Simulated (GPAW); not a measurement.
Computed results, one entry a study.

Dielectric function and optical constants of NaF (Villiaumite). The structure is cubic, space group Fm-3m (No. 225). Conventional cell: a = 4.640 Å, b = 4.640 Å, c = 4.640 Å, α = 90.00°, β = 90.00°, γ = 90.00°. Na has 6 F at 2.32 Å nearest. Nearest to F lie 6 Na at 2.32 Å. Farther neighbours and most contacts between anions are not listed. The calculation used DFT, LDA, plane-wave PAW (GPAW data sets), scalar-relativistic, RPA, optical limit (and 2 further levels or steps) in GPAW 26.7.0, with response mesh 16×16×16, line width 0.1 eV, local field cutoff 50 eV, cutoff 400 eV, RPA kernel in one of its runs. The electronic dielectric constant ε∞, mean over x, y and z (by symmetry where fewer were run) (RPA) is 1.82, the main peak of Im epsilon, first axis is 13.5 eV and the centre of weight of the strongest loss peak in the window, first axis is 20.7 eV. It took 3 runs, 29 s in all on 1 thread of Arm Neoverse V2, shared host (the runs of this entry). At this level (LDA, RPA) NaF has ε∞ = 1.82 and n = 1.35 at 1550 nm, and Im ε peaks at 13.5 eV. On the mesh the gap is 5.91 eV and the least direct gap 5.91 eV. In this version of GPAW the matrix elements of the optical limit are incomplete, which can lower ε − 1 by up to a tenth where first-row anions or d states rule, and shift it by more in d metals. Excitons and phonon-assisted transitions are missing; LDA gaps are as a rule too small, which pulls the onset down and ε∞ up. Distinct maxima of Im ε, read by a parabola through the highest points, lie at 10.60 eV (1.2), 11.03 eV (1.0), 13.47 eV (1.8) and 20.02 eV (1.2).

[Hosts, paths, dates, database ids (printed as entryN), source tags and the programs' standing remarks are cut or masked in the printed files.]
